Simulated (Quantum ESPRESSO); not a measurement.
# TlBr (Pm-3m): phonons by level of theory, part 3 of 4

How much do the vibrations of TlBr (Pm-3m) move from one level of theory to another?

Quantum ESPRESSO 7.5; DFT LDA, scalar-relativistic, plane waves, PseudoDojo norm-conserving pseudopotentials.

So far, mean static dielectric tensor (ions relaxed, fixed cell): step 6 (modes with the sum rule) 41.0.

In doubt: a PseudoDojo file used here is known to give poor structures and forces (steps 9, 10, 11, 12, 13), so the values of those runs are not to be relied on.

### Step 9. Self-consistent run for the response, PBE, PseudoDojo NC

Level of this step: DFT PBE, scalar-relativistic, plane waves, PseudoDojo norm-conserving pseudopotentials (Quantum ESPRESSO).

scf.in

```
 &control
    calculation='scf',
    prefix='x',
    outdir='./tmp',
    pseudo_dir='./pseudo',
    tprnfor=.true.,
    tstress=.true.,
 /
 &system
    ibrav=0,
    nat=2,
    ntyp=2,
    ecutwfc=60.0,
    occupations='fixed',
    nbnd=12,
 /
 &electrons
    conv_thr=1.0d-12,
    mixing_beta=0.7,
    electron_maxstep=100,
 /
ATOMIC_SPECIES
 Tl    204.3800  Tl.upf
 Br     79.9040  Br.upf
CELL_PARAMETERS angstrom
     4.050382460    0.000000000    0.000000000
     0.000000000    4.050382460    0.000000000
     0.000000000    0.000000000    4.050382460
ATOMIC_POSITIONS crystal
 Tl     0.000000000   0.000000000   0.000000000
 Br     0.500000000   0.500000000   0.500000000
K_POINTS automatic
 6 6 6 0 0 0
```

Run with:

```bash
OMP_NUM_THREADS=1 mpirun -n 4 pw.x -nk 4 -in scf.in > scf.out
```

Log:

```text
[banners, grids, parts of the stress and lines that vanish by symmetry left out]
[banner, memory and clock lines left out]
Program PWSCF v.7.5

[...]
kinetic-energy cutoff     =      60.0000  Ry
     charge density cutoff     =     240.0000  Ry
     scf convergence threshold =      1.0E-12
[...]
Exchange-correlation= PBE
                           (   1   4   3   4   0   0   0)
[...]
48 Sym. Ops., with inversion, found
[...]
number of k points=    20
[...]
End of self-consistent calculation
[...]
highest occupied, lowest unoccupied level (ev):     4.6259    6.6228
!    total energy              =    -153.20396217 Ry
[...]
convergence has been achieved in  12 iterations
[...]
atom    1 type  1   force =     0.00000000    0.00000000    0.00000000
     atom    2 type  2   force =     0.00000000    0.00000000    0.00000000
     Total force =     0.000000     Total SCF correction =     0.000000
[...]
total   stress  (Ry/bohr**3)                   (kbar)     P=       -0.04
[...]
XML data file, charge density, pseudopotentials, collected wavefunctions
```

The job ended after 5.9 s (4 MPI ranks of Intel Xeon at 2.70GHz, shared host).

This step gave:

```
pressure : -0.004 GPa
```

### Step 10. Zone-centre response, PBE, PseudoDojo NC

It starts from a fresh copy of the ground state of step 9.

ph.in

```
phonons
 &inputph
    prefix='x',
    outdir='./tmp',
    fildyn='g.dyn',
    tr2_ph=1.0d-18,
    epsil=.true.,
 /
0.000000000000 0.000000000000 0.000000000000
```

Run with:

```bash
OMP_NUM_THREADS=1 mpirun -n 4 ph.x -nk 4 -in ph.in > ph.out
```

Log:

```text
[banners, grids, parts of the stress and lines that vanish by symmetry left out]
[banner, memory and clock lines left out]
Program PHONON v.7.5

[...]
Exchange-correlation= PBE
                           (   1   4   3   4   0   0   0)
[...]
kinetic-energy cut-off    =      60.0000  Ry
     charge density cut-off    =     240.0000  Ry
     convergence threshold     =      1.0E-18
[...]
Exchange-correlation= PBE
                           (   1   4   3   4   0   0   0)
[...]
q = (   0.0000000   0.0000000   0.0000000 )
     49 Sym.Ops. (with q -> -q+G )
     G cutoff =  356.1569  (  28257 G-vectors)     FFT grid: ( 40, 40, 40)
     number of k points=    20
[...]
Mode symmetry, O_h (m-3m)  point group:
[...]
Dielectric constant
[...]
End of electric fields calculation
          Dielectric constant in cartesian axis
          (       5.775296248       0.000000000       0.000000000 )
[...]
Ey  (        0.00000        2.04389        0.00000 )
      Ez  (        0.00000        0.00000        2.04389 )
           atom    2  Br    Mean Z*:       -2.05672
      Ex  (       -2.05672        0.00000        0.00000 )
      Ey  (        0.00000       -2.05672        0.00000 )
      Ez  (        0.00000        0.00000       -2.05672 )
          Effective charges Sum: Mean:       -0.01283
[...]
Effective charges (d Force / dE) in cartesian axis with asr applied:
           atom    1  Tl    Mean Z*:        2.05030
[...]
atom    2  Br    Mean Z*:       -2.05030
[...]
q = (    0.000000000   0.000000000   0.000000000 )
[...]
freq (    1) =      -0.020646 [THz] =      -0.688663 [cm-1]
     freq (    2) =      -0.020646 [THz] =      -0.688663 [cm-1]
     freq (    3) =      -0.020646 [THz] =      -0.688663 [cm-1]
     freq (    4) =       0.564872 [THz] =      18.842109 [cm-1]
     freq (    5) =       0.564872 [THz] =      18.842109 [cm-1]
     freq (    6) =       0.564872 [THz] =      18.842109 [cm-1]
[...]
Mode symmetry, O_h (m-3m)  point group:
     freq (   1-   3) =         -0.7  [cm-1]   --> T_1u G_15  G_4- I
     freq (   4-   6) =         18.8  [cm-1]   --> T_1u G_15  G_4- I
```

It took 90 s on 4 MPI ranks.

Numbers from this step:

| Quantity | Value |
| --- | --- |
| miss of the charge sum rule | 0.01283 e |
| largest acoustic frequency at the zone centre before the sum rule | -0.69 cm⁻¹ |
| highest optical zone-centre mode (no LO-TO term) | 18.84 cm⁻¹ |
| lowest optical zone-centre mode | 18.84 cm⁻¹ |
| mean high-frequency dielectric constant | 5.775 |
| largest Born charge in size (third of the trace) | 2.057 e |

Born charge (rows field, columns displacement), before the sum rule (e), principal values of the symmetric part by kind of site:

| atom | atoms with these values | low | middle | high | mean |
| --- | --- | --- | --- | --- | --- |
| Tl1 | 1 | 2.04 | 2.04 | 2.04 | 2.04 |
| Br2 | 1 | -2.06 | -2.06 | -2.06 | -2.06 |

In full for Tl1:

```
2.04 0.00 0.00
0.00 2.04 0.00
0.00 0.00 2.04
```

The acoustic modes at Γ come out as far as 0.7 cm⁻¹ from zero, where they should vanish, a small numerical error; the Born charges miss their sum rule by 0.013 e, which is good.

### Step 11. Modes with the sum rule, PBE, PseudoDojo NC

dynmat.in

```
 &input
    fildyn='g.dyn',
    asr='simple',
    fileig='dynmat.eig',
    lperm=.true.,
 /
```

Run with:

```bash
dynmat.x -in dynmat.in > dynmat.out
```

Log:

```text
[banners, grids, parts of the stress and lines that vanish by symmetry left out]
[banner, memory and clock lines left out]
Program DYNMAT v.7.5

     Reading Dynamical Matrix from file g.dyn
     ...Force constants read
     ...epsilon and Z* read
     A direction for q was not specified:TO-LO splitting will be absent

     Polarizability (A^3 units)
     multiply by 0.385837 for Clausius-Mossotti correction
        25.250998    0.000000    0.000000
         0.000000   25.250998    0.000000
[...]
IR activities are in (D/A)^2/amu units

# mode   [cm-1]    [THz]      IR
    1     -0.00   -0.0000    0.0000
    2     -0.00   -0.0000    0.0000
    3      0.00    0.0000    0.0000
    4     18.86    0.5653    1.6883
    5     18.86    0.5653    1.6883
    6     18.86    0.5653    1.6883

Electronic dielectric permittivity tensor (relative, adimensional)
[...]
... with zone-center polar mode contributions
[...]
-0.000000  158.168351    0.000000
        -0.000000    0.000000  158.168351
```

The job ended after 0.68 s (1 thread).

Read from the output:

```yaml
highest_optical_zone_centre_mode_no_lo_to_term: 18.86 cm⁻¹
lowest_optical_zone_centre_mode: 18.86 cm⁻¹
mean_static_dielectric_constant: 158.2
```

Unit eigenvectors of the mass-weighted matrix after the sum rule; no LO-TO term. The modes at Γ (shares of kinetic energy by element, %):

| mode | frequency (cm⁻¹) | symmetry | Tl % | Br % |
| --- | --- | --- | --- | --- |
| 1 | 0.0 | acoustic | 72 | 28 |
| 2 | 0.0 | acoustic | 72 | 28 |
| 3 | 0.0 | acoustic | 72 | 28 |
| 4 | 18.9 | T1u | 28 | 72 |
| 5 | 18.9 | T1u | 28 | 72 |
| 6 | 18.9 | T1u | 28 | 72 |

With PBE and PseudoDojo NC the highest optical mode lies at 19 cm⁻¹, -60.0 % from the first level, in a cell 17.5 % larger.

### Step 12. A frozen mode, PBE, PseudoDojo NC

The atoms are moved along one mode, by 0.015 Å at most in any Cartesian component, and the restoring forces give its frequency without the response code: a check of the response kernel of this functional.

frozen.in

```
 &control
    calculation='scf',
    prefix='x',
    outdir='./tmp',
    pseudo_dir='./pseudo',
    tprnfor=.true.,
 /
 &system
    ibrav=0,
    nat=2,
    ntyp=2,
    ecutwfc=60.0,
    occupations='fixed',
    nbnd=12,
 /
 &electrons
    conv_thr=1.0d-11,
    mixing_beta=0.7,
    electron_maxstep=100,
 /
ATOMIC_SPECIES
 Tl    204.3800  Tl.upf
 Br     79.9040  Br.upf
CELL_PARAMETERS angstrom
     4.050382460    0.000000000    0.000000000
     0.000000000    4.050382460    0.000000000
     0.000000000    0.000000000    4.050382460
ATOMIC_POSITIONS crystal
 Tl     0.000000000   0.000000000  -0.001447956
 Br     0.500000000   0.500000000   0.503703354
K_POINTS automatic
 6 6 6 0 0 0
```

Run with:

```bash
OMP_NUM_THREADS=1 mpirun -n 4 pw.x -nk 4 -in frozen.in > frozen.out
```

Log:

```text
[banners, grids, parts of the stress and lines that vanish by symmetry left out]
[banner, memory and clock lines left out]
Program PWSCF v.7.5

     Message from routine setup:
     using ibrav=0 with symmetry is DISCOURAGED, use correct ibrav instead

     G-vector sticks info

     bravais-lattice index     =            0
     lattice parameter (alat)  =       7.6541  a.u.
     unit-cell volume          =     448.4197 (a.u.)^3
     number of atoms/cell      =            2
     number of atomic types    =            2
     number of electrons       =        20.00
     number of Kohn-Sham states=           12
     kinetic-energy cutoff     =      60.0000  Ry
     charge density cutoff     =     240.0000  Ry
     scf convergence threshold =      1.0E-11
     mixing beta               =       0.7000
     number of iterations used =            8  plain     mixing
     Exchange-correlation= PBE
                           (   1   4   3   4   0   0   0)

     celldm(1)=   7.654114  celldm(2)=   0.000000  celldm(3)=   0.000000
     celldm(4)=   0.000000  celldm(5)=   0.000000  celldm(6)=   0.000000

     crystal axes: (cart. coord. in units of alat)
               a(1) = (   1.000000   0.000000   0.000000 )
               a(2) = (   0.000000   1.000000   0.000000 )
               a(3) = (   0.000000   0.000000   1.000000 )

     reciprocal axes: (cart. coord. in units 2 pi/alat)
               b(1) = (  1.000000  0.000000  0.000000 )
               b(2) = (  0.000000  1.000000  0.000000 )
               b(3) = (  0.000000  0.000000  1.000000 )

     PseudoPot. # 1 for Tl read from file:
     ./pseudo/Tl.upf
     Pseudo is Norm-conserving + core correction, Zval = 13.0
     Using radial grid of 2032 points,  6 beta functions with:
                l(1) =   0
                l(2) =   0
                l(3) =   1
                l(4) =   1
                l(5) =   2
                l(6) =   2

     PseudoPot. # 2 for Br read from file:
     ./pseudo/Br.upf
     Pseudo is Norm-conserving + core correction, Zval =  7.0
     Using radial grid of 1098 points,  6 beta functions with:
                l(1) =   0
                l(2) =   0
                l(3) =   1
                l(4) =   1
                l(5) =   2
                l(6) =   2

     atomic species   valence    mass     pseudopotential
     Tl               13.00   204.38000     Tl( 1.00)
     Br                7.00    79.90400     Br( 1.00)

      8 Sym. Ops. (no inversion) found

   Cartesian axes

     site n.     atom                  positions (alat units)
         1        Tl     tau(   1) = (   0.0000000   0.0000000  -0.0014480  )
         2        Br     tau(   2) = (   0.5000000   0.5000000   0.5037034  )

     number of k points=    40
                       cart. coord. in units 2pi/alat
        k(    1) = (   0.0000000   0.0000000   0.0000000), wk =   0.0092593
        k(    2) = (   0.0000000   0.0000000   0.1666667), wk =   0.0185185
        k(    3) = (   0.0000000   0.0000000   0.3333333), wk =   0.0185185
        [... further k-points left out ...]

     Dense  grid:    28257 G-vectors     FFT dimensions: (  40,  40,  40)

     Initial potential from superposition of free atoms

     starting charge      19.9950, renormalised to      20.0000
     Starting wfcs are   13 randomized atomic wfcs

     per-process dynamical memory:    27.0 Mb

     Self-consistent Calculation

     iteration #  1     ecut=    60.00 Ry     beta= 0.70
     Davidson diagonalization with overlap
     ethr =  1.00E-02,  avg # of iterations =  2.3

     Threshold (ethr) on eigenvalues was too large:
     Diagonalizing with lowered threshold

     Davidson diagonalization with overlap
     ethr =  3.37E-04,  avg # of iterations =  2.0

     total energy              =    -153.17821522 Ry
     estimated scf accuracy    <       0.06456112 Ry

     iteration #  2     ecut=    60.00 Ry     beta= 0.70
     Davidson diagonalization with overlap
     ethr =  3.23E-04,  avg # of iterations =  2.4

     total energy              =    -153.19776749 Ry
     estimated scf accuracy    <       0.02933085 Ry

     iteration #  3     ecut=    60.00 Ry     beta= 0.70
     Davidson diagonalization with overlap
     ethr =  1.47E-04,  avg # of iterations =  2.0

     total energy              =    -153.20387267 Ry
     estimated scf accuracy    <       0.00023468 Ry

     iteration #  4     ecut=    60.00 Ry     beta= 0.70
     Davidson diagonalization with overlap
     ethr =  1.17E-06,  avg # of iterations =  4.0

     total energy              =    -153.20396219 Ry
     estimated scf accuracy    <       0.00004677 Ry

     iteration #  5     ecut=    60.00 Ry     beta= 0.70
     Davidson diagonalization with overlap
     ethr =  2.34E-07,  avg # of iterations =  1.1

     total energy              =    -153.20395487 Ry
     estimated scf accuracy    <       0.00001340 Ry

     iteration #  6     ecut=    60.00 Ry     beta= 0.70
     Davidson diagonalization with overlap
     ethr =  6.70E-08,  avg # of iterations =  2.4

     total energy              =    -153.20396074 Ry
     estimated scf accuracy    <       0.00000677 Ry

     iteration #  7     ecut=    60.00 Ry     beta= 0.70
     Davidson diagonalization with overlap
     ethr =  3.39E-08,  avg # of iterations =  1.1

     total energy              =    -153.20396083 Ry
     estimated scf accuracy    <       0.00000099 Ry

     iteration #  8     ecut=    60.00 Ry     beta= 0.70
     Davidson diagonalization with overlap
     ethr =  4.95E-09,  avg # of iterations =  2.0

     total energy              =    -153.20396094 Ry
     estimated scf accuracy    <       0.00000008 Ry

     iteration #  9     ecut=    60.00 Ry     beta= 0.70
     Davidson diagonalization with overlap
     ethr =  3.78E-10,  avg # of iterations =  2.6

     total energy              =    -153.20396096 Ry
     estimated scf accuracy    <          6.8E-10 Ry

     iteration # 10     ecut=    60.00 Ry     beta= 0.70
     Davidson diagonalization with overlap
     ethr =  3.41E-12,  avg # of iterations =  3.8

     total energy              =    -153.20396096 Ry
     estimated scf accuracy    <          3.5E-11 Ry

     iteration # 11     ecut=    60.00 Ry     beta= 0.70
     Davidson diagonalization with overlap
     ethr =  1.77E-13,  avg # of iterations =  2.1

     End of self-consistent calculation

          k = 0.0000 0.0000 0.0000 (  3575 PWs)   bands (ev):

    -8.8052  -5.3728  -5.3727  -5.2212  -5.2212  -5.2212   0.1001   3.5525
     3.5525   3.5531  11.6395  11.6763

          k = 0.0000 0.0000 0.1667 (  3551 PWs)   bands (ev):

    -8.7577  -5.3707  -5.3445  -5.2336  -5.2336  -5.2201  -0.0751   3.6551
     3.6551   3.6701   9.7772  11.3576

     [... levels at further k-points left out ...]

     highest occupied, lowest unoccupied level (ev):     4.6260    6.6230

!    total energy              =    -153.20396096 Ry
     estimated scf accuracy    <          6.6E-12 Ry

     The total energy is the sum of the following terms:
     one-electron contribution =     -33.63514046 Ry
     hartree contribution      =      29.00802353 Ry
     xc contribution           =     -48.69942804 Ry
     ewald contribution        =     -99.87741600 Ry

     convergence has been achieved in  11 iterations

     Forces acting on atoms (cartesian axes, Ry/au):

     atom    1 type  1   force =     0.00000000    0.00000000    0.00006146
     atom    2 type  2   force =     0.00000000    0.00000000   -0.00006146

     Total force =     0.000087     Total SCF correction =     0.000000

     XML data file, charge density, pseudopotentials, collected wavefunctions
```

Elapsed: 9.5 s, on 4 MPI ranks.

Read from the output:

```
frequency from the forces      : 18.9 cm⁻¹
frequency from linear response : 18.9 cm⁻¹
```

The forces give 18.9 cm⁻¹ against 18.9 cm⁻¹ from linear response after the sum rule.

### Step 13. The LO-TO splitting (0 0 1)

dynmat.in

```
 &input
    fildyn='g.dyn',
    asr='simple',
    fileig='dynmat.eig',
    q(1)=0.0,
    q(2)=0.0,
    q(3)=1.0,
 /
```

Run with:

```bash
dynmat.x -in dynmat.in > dynmat.out
```

Log:

```text
[banner, memory and clock lines left out]
Program DYNMAT v.7.5

     Reading Dynamical Matrix from file g.dyn
     ...Force constants read
     ...epsilon and Z* read

     Polarizability (A^3 units)
     multiply by 0.385837 for Clausius-Mossotti correction
        25.250998    0.000000    0.000000
         0.000000   25.250998    0.000000
         0.000000    0.000000   25.250998

     IR activities are in (D/A)^2/amu units

# mode   [cm-1]    [THz]      IR
    1     -0.00   -0.0000    0.0000
    2     -0.00   -0.0000    0.0000
    3      0.00    0.0000    0.0000
    4     18.86    0.5653    1.6883
    5     18.86    0.5653    1.6883
    6     98.68    2.9585    1.6883
```

It took 0.7 s on 1 thread.

This step gave:

* highest mode moved by the LO-TO term: 98.68 cm⁻¹

Zone-centre frequencies as printed; negative means imaginary. Modes:

| mode | frequency (cm⁻¹) |
| --- | --- |
| 1 | 0 |
| 2 | 0 |
| 3 | 0 |
| 4 | 18.86 |
| 5 | 18.86 |
| 6 | 98.68 |

The field moves one mode, from 19 to 99 cm⁻¹; the others stay.

### Step 14. Relaxing the cell and atoms, PBEsol, PseudoDojo NC

The potential files change with the level, under the same file names as before.

This step: DFT PBEsol, scalar-relativistic, plane waves, PseudoDojo norm-conserving pseudopotentials (Quantum ESPRESSO 7.5).

relax.in

```
 &control
    calculation='vc-relax',
    prefix='x',
    outdir='./tmp',
    pseudo_dir='./pseudo',
    tprnfor=.true.,
    tstress=.true.,
    forc_conv_thr=2.0d-05,
    etot_conv_thr=1.0d-07,
    nstep=40,
 /
 &system
    ibrav=0,
    nat=2,
    ntyp=2,
    ecutwfc=74,
    occupations='fixed',
    nbnd=12,
 /
 &electrons
    conv_thr=1.0d-11,
    mixing_beta=0.7,
    electron_maxstep=100,
 /
 &ions
 /
 &cell
    press_conv_thr=0.2,
 /
ATOMIC_SPECIES
 Tl    204.3800  Tl.upf
 Br     79.9040  Br.upf
CELL_PARAMETERS angstrom
     3.838590001    0.000000000    0.000000000
     0.000000000    3.838590001    0.000000000
     0.000000000    0.000000000    3.838590001
ATOMIC_POSITIONS crystal
 Tl     0.000000000   0.000000000   0.000000000
 Br     0.500000000   0.500000000   0.500000000
K_POINTS automatic
 6 6 6 0 0 0
```

Run with:

```bash
OMP_NUM_THREADS=1 mpirun -n 4 pw.x -nk 4 -in relax.in > relax.out
```

Log:

```text
[banners, grids, parts of the stress and lines that vanish by symmetry left out]
[banner, memory and clock lines left out]
Program PWSCF v.7.5

[...]
kinetic-energy cutoff     =      74.0000  Ry
     charge density cutoff     =     296.0000  Ry
     scf convergence threshold =      1.0E-11
[...]
energy convergence thresh.=      1.0E-07
     force convergence thresh. =      2.0E-05
     press convergence thresh. =      2.0E-01
     Exchange-correlation= PBESOL
                           (   1   4  10   8   0   0   0)
[...]
48 Sym. Ops., with inversion, found
[...]
number of k points=    20
[...]
End of self-consistent calculation
[...]
highest occupied, lowest unoccupied level (ev):     6.7955    8.2098
!    total energy              =    -152.92437299 Ry
[...]
convergence has been achieved in  11 iterations
[...]
charge density cutoff     =     296.0000  Ry
     scf convergence threshold =      1.0E-13
[...]
press convergence thresh. =      2.0E-01
     Exchange-correlation= PBESOL
                           (   1   4  10   8   0   0   0)
[...]
48 Sym. Ops., with inversion, found
[...]
number of k points=    20
[...]
c_bands:  1 eigenvalues not converged
     c_bands:  1 eigenvalues not converged
[...]
End of self-consistent calculation
[...]
highest occupied, lowest unoccupied level (ev):     5.9048    7.4990
!    total energy              =    -152.92572617 Ry
[...]
convergence has been achieved in  11 iterations
[...]
atom    1 type  1   force =     0.00000000    0.00000000    0.00000000
     atom    2 type  2   force =     0.00000000    0.00000000    0.00000000
     Total force =     0.000000     Total SCF correction =     0.000000
[...]
total   stress  (Ry/bohr**3)                   (kbar)     P=       -0.00
[...]
XML data file, charge density, pseudopotentials, collected wavefunctions
```

Elapsed: 32 s, on 4 MPI ranks; 2.1 min of CPU time.

Relaxation path:

| step | energy less that of the first step (eV) | largest force (eV/Å) | pressure (GPa) | volume (Å³) |
| --- | --- | --- | --- | --- |
| 1 | 0.0000 | 0.0000 | 1.84 | 56.56 |
| 2 | -0.0056 | 0.0000 | 1.51 | 57.09 |
| 3 | -0.0105 | 0.0000 | 1.16 | 57.68 |
| 4 | -0.0156 | 0.0000 | 0.67 | 58.58 |
| 5 | -0.0184 | 0.0000 | 0.05 | 59.85 |
| 6 | -0.0184 | 0.0000 | 0.00 | 59.95 |
| 7 | -0.0184 | 0.0000 | 0.00 | 59.96 |
| 8 | -0.0184 | 0.0000 | 0.00 | 59.96 |

| conventional cell, symmetrised | before | after | change |
| --- | --- | --- | --- |
| a (Å) | 3.839 | 3.914 | +2.0 % |
| b (Å) | 3.839 | 3.914 | +2.0 % |
| c (Å) | 3.839 | 3.914 | +2.0 % |
| volume (Å³/atom) | 28.28 | 29.98 | +6.0 % |

The relaxed structure:

```xyz
2
Lattice="3.9139 0.0000 0.0000 0.0000 3.9139 0.0000 0.0000 0.0000 3.9139" Properties=species:S:1:pos:R:3 pbc="T T T"
Tl    0.0000    0.0000    0.0000
Br    1.9570    1.9570    1.9570
```

Numbers from this step:

```
volume per atom   : 29.98 Å³
pressure          : 0 GPa
gap on the k-mesh : 1.594 eV
```

The volume changes by +6.0 % from the cell with which this run began.

(Continued in part 4 of 4.)

[Host names and launcher messages were left out of these logs when they were recorded.]

[Logs are printed without paths, hosts, clocks, repeated set-up lines and the standing remarks that a program may print on its own settings, such as how far it seeks lower states.]

[Hosts, paths, dates, database ids (printed as entryN), source tags and the programs' standing remarks are cut or masked in the printed files.]
